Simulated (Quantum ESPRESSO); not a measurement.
# CaF2 (Fluorite): a worked LO-TO splitting

Wanted: the LO mode of CaF2 (Fluorite) from the TO mode and the field response.

Calculated with Quantum ESPRESSO 7.5; DFT LDA, scalar-relativistic, plane waves, PseudoDojo norm-conserving pseudopotentials.

## (1) The relaxed structure

Symmetry: Fm-3m, No. 225, cubic system. Conventional cell: a = 5.320 Å, b = 5.320 Å, c = 5.320 Å, α = 90.00°, β = 90.00°, γ = 90.00°. Ca has 8 F at 2.30 Å nearest. F has 4 Ca at 2.30 Å nearest. Farther neighbours and most contacts between anions are not listed.

As a file:

```cif
data_structure
_symmetry_space_group_name_H-M 'Fm-3m'
_symmetry_Int_Tables_number 225
_cell_length_a 5.3204
_cell_length_b 5.3204
_cell_length_c 5.3204
_cell_angle_alpha 90.000
_cell_angle_beta 90.000
_cell_angle_gamma 90.000
_cell_volume 150.61
loop_
_atom_site_label
_atom_site_type_symbol
_atom_site_symmetry_multiplicity
_atom_site_Wyckoff_symbol
_atom_site_fract_x
_atom_site_fract_y
_atom_site_fract_z
_atom_site_occupancy
Ca1 Ca 4 a 0.00000 0.00000 0.00000 1
F1 F 8 c 0.75000 0.25000 0.75000 1
```

This is the cell after its relaxation at this level of theory, not the database cell from which that began.

## (2) What the response run gave

A linear-response run on the relaxed cell, with the response to an electric field; only its zone-centre results are used. Cutoff 92 Ry, k mesh 8×8×8.

Output:

```text
[banners, grids, parts of the stress and lines that vanish by symmetry left out]
Program PHONON v.7.5
     Reading xml data from directory:

[...]
Exchange-correlation= PW
                           (   1   4   0   0   0   0   0)
[...]
kinetic-energy cut-off    =      92.0000  Ry
     charge density cut-off    =     368.0000  Ry
     convergence threshold     =      1.0E-18
[...]
Exchange-correlation= PW
                           (   1   4   0   0   0   0   0)
[...]
q = (   0.0000000   0.0000000   0.0000000 )
     49 Sym.Ops. (with q -> -q+G )
     G cutoff =  471.1392  (  30395 G-vectors)     FFT grid: ( 45, 45, 45)
     number of k points=    29
[...]
Mode symmetry, O_h (m-3m)  point group:
[...]
Dielectric constant
[...]
End of electric fields calculation
          Dielectric constant in cartesian axis
          (       2.364581581      -0.000000000       0.000000000 )
          (      -0.000000000       2.364581581       0.000000000 )
          (       0.000000000       0.000000000       2.364581581 )
          Effective charges (d Force / dE) in cartesian axis without acoustic sum rule applied (asr)
           atom    1  Ca    Mean Z*:        2.38211
      Ex  (        2.38211        0.00000        0.00000 )
      Ey  (        0.00000        2.38211       -0.00000 )
      Ez  (        0.00000       -0.00000        2.38211 )
           atom    2  F     Mean Z*:       -1.19095
      Ex  (       -1.19095        0.00000       -0.00000 )
      Ey  (       -0.00000       -1.19095        0.00000 )
      Ez  (       -0.00000        0.00000       -1.19095 )
           atom    3  F     Mean Z*:       -1.19095
      Ex  (       -1.19095        0.00000       -0.00000 )
      Ey  (       -0.00000       -1.19095        0.00000 )
      Ez  (       -0.00000        0.00000       -1.19095 )
          Effective charges Sum: Mean:        0.00020
[...]
Effective charges (d Force / dE) in cartesian axis with asr applied:
           atom    1  Ca    Mean Z*:        2.38204
[...]
atom    2  F     Mean Z*:       -1.19102
[...]
atom    3  F     Mean Z*:       -1.19102
[...]
Representation #   1 modes #   1   2   3
[...]
End of self-consistent calculation
     Convergence has been achieved
     Representation #   2 modes #   4   5   6
[...]
End of self-consistent calculation
     Convergence has been achieved
     Representation #   3 modes #   7   8   9
[...]
End of self-consistent calculation
     Convergence has been achieved
[...]
Dielectric constant in cartesian axis
          (       2.364581581      -0.000000000       0.000000000 )
          (      -0.000000000       2.364581581       0.000000000 )
          (       0.000000000       0.000000000       2.364581581 )
          Effective charges (d Force / dE) in cartesian axis without acoustic sum rule applied (asr)
           atom    1  Ca    Mean Z*:        2.38211
      Ex  (        2.38211        0.00000        0.00000 )
      Ey  (        0.00000        2.38211       -0.00000 )
      Ez  (        0.00000       -0.00000        2.38211 )
           atom    2  F     Mean Z*:       -1.19095
      Ex  (       -1.19095        0.00000       -0.00000 )
      Ey  (       -0.00000       -1.19095        0.00000 )
      Ez  (       -0.00000        0.00000       -1.19095 )
           atom    3  F     Mean Z*:       -1.19095
      Ex  (       -1.19095        0.00000       -0.00000 )
      Ey  (       -0.00000       -1.19095        0.00000 )
      Ez  (       -0.00000        0.00000       -1.19095 )
          Effective charges Sum: Mean:        0.00020
[...]
Effective charges (d Force / dE) in cartesian axis with asr applied:
           atom    1  Ca    Mean Z*:        2.38204
[...]
atom    2  F     Mean Z*:       -1.19102
[...]
atom    3  F     Mean Z*:       -1.19102
[...]
q = (    0.000000000   0.000000000   0.000000000 )
[...]
freq (    1) =      -0.083441 [THz] =      -2.783301 [cm-1]
     freq (    2) =      -0.083441 [THz] =      -2.783301 [cm-1]
     freq (    3) =      -0.083441 [THz] =      -2.783301 [cm-1]
     freq (    4) =       8.358691 [THz] =     278.815913 [cm-1]
     freq (    5) =       8.358691 [THz] =     278.815913 [cm-1]
     freq (    6) =       8.358691 [THz] =     278.815913 [cm-1]
     freq (    7) =      10.180010 [THz] =     339.568575 [cm-1]
     freq (    8) =      10.180010 [THz] =     339.568575 [cm-1]
     freq (    9) =      10.180010 [THz] =     339.568575 [cm-1]
[...]
Mode symmetry, O_h (m-3m)  point group:
     freq (   1-   3) =         -2.8  [cm-1]   --> T_1u G_15  G_4- I
     freq (   4-   6) =        278.8  [cm-1]   --> T_1u G_15  G_4- I
     freq (   7-   9) =        339.6  [cm-1]   --> T_2g G_25' G_5+ R

   JOB DONE.
```

```
                       quantity   value
             cell volume Ω (Å³)  37.651
                 mass of Ca (u)  40.078
                  mass of F (u)  18.998
     Born charge of Ca, raw (e)   2.382
      Born charge of F, raw (e)  -1.191
                             ε∞   2.365
ω(TO) after the sum rule (cm⁻¹)   278.8
```

## (3) The calculation

The charges must sum to zero over the cell; taking off their mean, 0.000 e, leaves Z* = 2.382 e on Ca. In the polar mode Ca moves against the two F, so the reduced mass is μ = 40.08 × 38.00 / 78.07 = 19.505 u.

A longitudinal wave builds up a field that adds to the restoring force: ω(LO)² = ω(TO)² + 4π Z*² / (μ Ω ε∞), in Hartree atomic units. With μ = 35555 electron masses and Ω = 254.08 bohr³ the second term is 3.3380e-06 Ha², or 160787 cm⁻² (1 Ha = 219474.6 cm⁻¹).

So ω(LO) = √(77746 + 160787) = 488.4 cm⁻¹, and by the Lyddane-Sachs-Teller relation ε₀ = ε∞ (ω(LO)/ω(TO))² = 7.25.

## (4) Check against the program

The analysis program adds the same non-analytic term to the full matrix, here for q along (1 0 0).

Output:

```text
[banners, grids, parts of the stress and lines that vanish by symmetry left out]
[banner, memory and clock lines left out]
Program DYNMAT v.7.5

     Reading Dynamical Matrix from file g.dyn
     ...Force constants read
     ...epsilon and Z* read

     Polarizability (A^3 units)
     multiply by 0.687351 for Clausius-Mossotti correction
         4.088555   -0.000000    0.000000
        -0.000000    4.088555    0.000000
         0.000000    0.000000    4.088555

     IR activities are in (D/A)^2/amu units

# mode   [cm-1]    [THz]      IR
    1     -0.00   -0.0000    0.0000
    2      0.00    0.0000    0.0000
[...]
8    339.59   10.1806    0.0000
    9    488.40   14.6418    6.7116

[end of the log left out, with the tail of the file of modes that dynmat.x writes under the same name]
```

ε₀ comes from the program's run without a direction of q.

```
    quantity  by hand  program
ω(LO) (cm⁻¹)    488.4    488.4
          ε₀     7.25     7.25
```

## (5) Summary of results

| Item | Value |
| --- | --- |
| TO mode | 278.8 cm⁻¹ |
| LO mode | 488.4 cm⁻¹ |
| static dielectric constant | 7.255 |

**Reading.** The LO mode of CaF2 (Fluorite) lies at 488 cm⁻¹, 210 cm⁻¹ above the TO mode; the formula meets the program within 0.1 cm⁻¹, as it must for a cubic crystal with one polar mode. ω(LO)² − ω(TO)² goes with Z*²/ε∞: an error of 5 % in ε∞ would move the LO mode by 7.9 cm⁻¹, and semilocal functionals tend to overestimate ε∞. These are harmonic values at zero temperature, at the volume of this functional, for the structure held cubic; stability elsewhere in the zone is no part of this calculation.

Measured cost of this study's runs, whether or not they are used above (LDA, CaF2, 3 atoms, k-mesh 8×8×8, cutoff 92 Ry), on shared hosts:

| program | run | hardware | runs | wall time |
| --- | --- | --- | --- | --- |
| Quantum ESPRESSO's pw.x | SCF | 4 MPI ranks of Arm Neoverse V1 | 1 | 14 s |
| Quantum ESPRESSO's ph.x | phonons by linear response | 4 MPI ranks of Arm Neoverse V1 | 1 | 4.6 min |
| Quantum ESPRESSO's dynmat.x | zone-centre modes, IR and Raman | 1 thread of Arm Neoverse V1 | 2 | 0.46 s each |

Each time is that of one step. Some steps read the files of earlier runs, which need not all be listed here.

[Host names and launcher messages were left out of these logs when they were recorded.]

[Logs are printed without paths, hosts, clocks, repeated set-up lines and the standing remarks that a program may print on its own settings, such as how far it seeks lower states.]

[Hosts, paths, dates, database ids (printed as entryN), source tags and the programs' standing remarks are cut or masked in the printed files.]
